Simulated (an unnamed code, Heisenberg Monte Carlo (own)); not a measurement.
## LiMnN2: the spin model worked by hand

The couplings of LiMnN2 come from one DFT run. What ordering temperature do they give in mean field, and can the program's values be reproduced by hand?

Calculated with the unnamed code; PBEsol with U = 4 eV on Mn d; plane-wave spin-polarised DFT, collinear, default PAW files, exchange couplings from one run's states.

In doubt: couplings from runs with rigid moments are approximate, which bears on exchange couplings and what follows from them.

## 1. The starting structure

The structure is tetragonal, space group I-42d (No. 122). Conventional cell: a = 4.561 Å, b = 4.561 Å, c = 8.392 Å, α = 90.00°, β = 90.00°, γ = 90.00°. Nearest to Li lie 4 N at 2.12 Å. Mn has 4 N at 1.76 Å nearest. Nearest to N lie 2 Mn at 1.76 Å and 2 Li at 2.12 Å. Farther neighbours and most contacts between anions are not listed.

## 2. Given

input.yaml reads:

```yaml
crystal:
  lattice:
    - [-2.2806903281, 2.2806903281, 4.1960619754]
    - [2.2806903281, -2.2806903281, 4.1960619754]
    - [2.2806903281, 2.2806903281, -4.1960619754]
  atoms:
    - { symbol: Li, position: [0.25, 0.75, 0.5] }
    - { symbol: Li, position: [0.5, 0.5, 0.0] }
    - { symbol: Mn, position: [0.75, 0.25, 0.5], spin: 2.1 }
    - { symbol: Mn, position: [0.0, 0.0, 0.0], spin: 2.1 }
    - { symbol: "N", position: [0.375, 0.943481, 0.068481] }
    - { symbol: "N", position: [0.875, 0.306519, 0.931519] }
    - { symbol: "N", position: [0.056519, 0.125, 0.431519] }
    - { symbol: "N", position: [0.693481, 0.625, 0.568481] }
magnetization:
  spin_polarized: true
kpoints:
  mp_grid: { grid: [8, 8, 8] }
  band_path:
    path:
      - [0.0, 0.0, 0.0]
      - [0.0, 0.0, 0.5]
      - [0.25, 0.25, 0.25]
      - [0.0, 0.5, 0.0]
      - [0.0, 0.0, 0.0]
      - [0.5, 0.5, -0.5]
      - [0.3238565237, 0.6761434763, -0.3238565237]
    npoints: 11
hamiltonian:
  xc: pbesol
  hubbard:
    sites: [{ species: Mn, l: d, u_eff: 4.0, starting_ns: occupation_matrices }]
    projectors: ortho-atomic
scf:
  occupations: { method: fermi_dirac, width: 0.1 }
  lower_state_search: "off"
output:
  write_bands: true
  eigenstates:
    nscf_kmesh: { grid: [10, 10, 10] }
    top_band: c56
    exchange_couplings: { magnetic: [{ species: Mn }] }
checkpoint:
  read: ground.run
```

On the command line:

```console
$ dft run input.yaml --threads 4 --pin off --max-ram 8192MiB --backend cpu --events-out ev --progress --plain --runs-dir out
```

Numbers of over 12 decimals in the logs are rounded to 6 here.

Output:

```text
[...]
k-point 0 ↑: bands = [... 24 lower, 4.5847, 5.7025, 5.7025, 6.0956, 6.2358, 6.5234, 6.5234, 7.3592, ... 7 higher]
  k-point 1 ↑: bands = [... 24 lower, 4.6963, 5.0221, 5.9267, 6.1122, 6.1981, 6.5618, 7.1927, 7.7639, ... 7 higher]
  k-point 2 ↑: bands = [... 24 lower, 4.5024, 4.9887, 5.4606, 6.1583, 6.6812, 7.0519, 8.1024, 8.2163, ... 7 higher]
  k-point 58 ↓: bands = [... 24 lower, 5.9018, 5.9018, 8.8502, 8.8502, 10.1660, 10.1660, 10.2550, 10.2550, ... 7 higher]
Occupation matrices written to <dir>
[key lines of the parts left out:]
SCF converged after 13 iterations
Magnetization: 3.9994 μB (29.9997 up, 26.0003 down)
Free energy (F): -9652.680003 eV
Fermi energy:    7.623891 eV
```

Wall time 31 min (4 threads of Arm Neoverse V2, shared host); peak memory 3.1 GiB.

This run about the ferromagnetic state, at constrained moments, gave the couplings below. The convention is E = −Σ J_ij e_i·e_j over ordered pairs of unit vectors, so every pair counts twice and J > 0 favours parallel moments. The Mn atoms that carry the moments see the same couplings, so one of them stands for all; s is +1 for neighbours whose moment is parallel in this state and −1 for opposed ones.

| distance (Å) | neighbours z | s | J (meV) |
| --- | --- | --- | --- |
| 3.10 | 4 | +1 | 70.6 |
| 4.56 | 4 | +1 | -3.98 |
| 5.29 | 8 | +1 | -2.38 |
| 5.51 | 8 | +1 | 0.136 |
| 6.45 | 4 | +1 | 0.11 |
| 6.69 | 4 | +1 | 0.0431 |
| 7.16 | 4 | +1 | -1.3 |

Shells beyond 7.16 Å are left out: from this cut on the running sum stays, over the next shells, within 2.5 % of the sum out to 11.6 Å, so closeness to the program's value is partly built in; the exercise shows the formula.

## 3. Mean-field temperature

In mean field each spin sees h = 2 J₀ m along its own direction, with J₀ = Σ z s J (the 2 comes from counting each pair twice). For classical unit spins m = coth x − 1/x with x = h/k_BT, which is x/3 for small x, so order sets in at k_BT = 2 J₀/3.

| distance (Å) | z × s × J | term (meV) | running J₀ (meV) | 2 J₀/3k_B (K) |
| --- | --- | --- | --- | --- |
| 3.10 | 4 × (+1) × (70.6) | 282 | 282 | 2185 |
| 4.56 | 4 × (+1) × (-3.98) | -15.9 | 266 | 2062 |
| 5.29 | 8 × (+1) × (-2.38) | -19.0 | 247 | 1914 |
| 5.51 | 8 × (+1) × (0.136) | 1.09 | 249 | 1923 |
| 6.45 | 4 × (+1) × (0.11) | 0.44 | 249 | 1926 |
| 6.69 | 4 × (+1) × (0.0431) | 0.172 | 249 | 1928 |
| 7.16 | 4 × (+1) × (-1.3) | -5.2 | 244 | 1887 |

With k_B = 0.08617 meV/K: T = 2 × 243.9 / (3 × 0.08617) = 1887 K. The program, summing all shells, gives 1869 K.

## 4. A check against total energies

The energy of a collinear order is −Σ z s J a spin, with the signs s of that order. Summed by program over every pair out to 11.6 Å, against the free energies of self-consistent runs at a smearing of 0.1 eV (meV a magnetic atom, above «ferro ++»; q in fractions of the reciprocal vectors of the smallest cell):

| typed order | from the couplings | self-consistent | largest moment (μB) |
| --- | --- | --- | --- |
| antiferro q=(0,1/2,0) +−+− | 103 | 82.7 | 1.86 |
| antiferro q=(0,0,1/2) +−+− | 224 | 165 | 1.67 |
| antiferro q=(1/2,1/2,1/2) +−+− | 236 | 175 | 1.65 |
| antiferro q=(0,1/2,0) +−−+ | 379 | 250 | 1.50 |
| antiferro +− | 551 | 323 | 1.33 |

## 5. Summary of results

```json
{"J₀ from the table": "244 meV", "mean-field temperature by hand": "1887 K", "mean-field temperature of the program": "1869 K"}
```

What this shows: The table gives J₀ = 244 meV and a mean-field temperature of 1887 K, 0.98 % from the program's value. Summed by distance, the neighbours at 3.10 Å support the order most, with 282 meV. The negative terms, 3 of 7, work against the order and lower J₀ by 40.2 meV together. The couplings miss the energies of the other orders by up to 71 %; leaving out the last 1 Å of pairs moves the sums by up to 0.548 meV. Fluctuations lower the estimate: 821 K by Tyablikov, 985 K by Monte Carlo (own code), smoothed heat-capacity peak and 1079 K by its susceptibility peak, against 1869 K in mean field.

**Limits.** In sibling runs with other settings (the kind of rotation, Hund's J and double counting; 3 of 3 at rigid moments) the mean-field temperature, where this order stays the lowest by its couplings, runs from 1568 to 1695 K; it is not, or not firmly, in 1 (around mean field). This exercise is set only for crystals whose listed pairs give the program's mean-field value within 4 %, so that agreement is no test of the method. Temperatures are for classical spins of fixed length. The cell is a computed entry of a database, at its computed volume; whether it is the phase that this substance takes at low temperature was not checked, so the results belong to this structure alone. The program's own search for lower states was off in the run that this rests on.

[Logs and program files are shortened in this print: banners, set-up blocks, solver, clock and traceback lines can be left out without a mark of their own.]

[Logs are printed without paths, hosts, clocks, repeated set-up lines and the standing remarks that a program may print on its own settings, such as how far it seeks lower states.]

[Hosts, paths, dates, database ids (printed as entryN), source tags and the programs' standing remarks are cut or masked in the printed files.]

[Where a cell is said to come from a database of computed structures, the database is the Materials Project.]
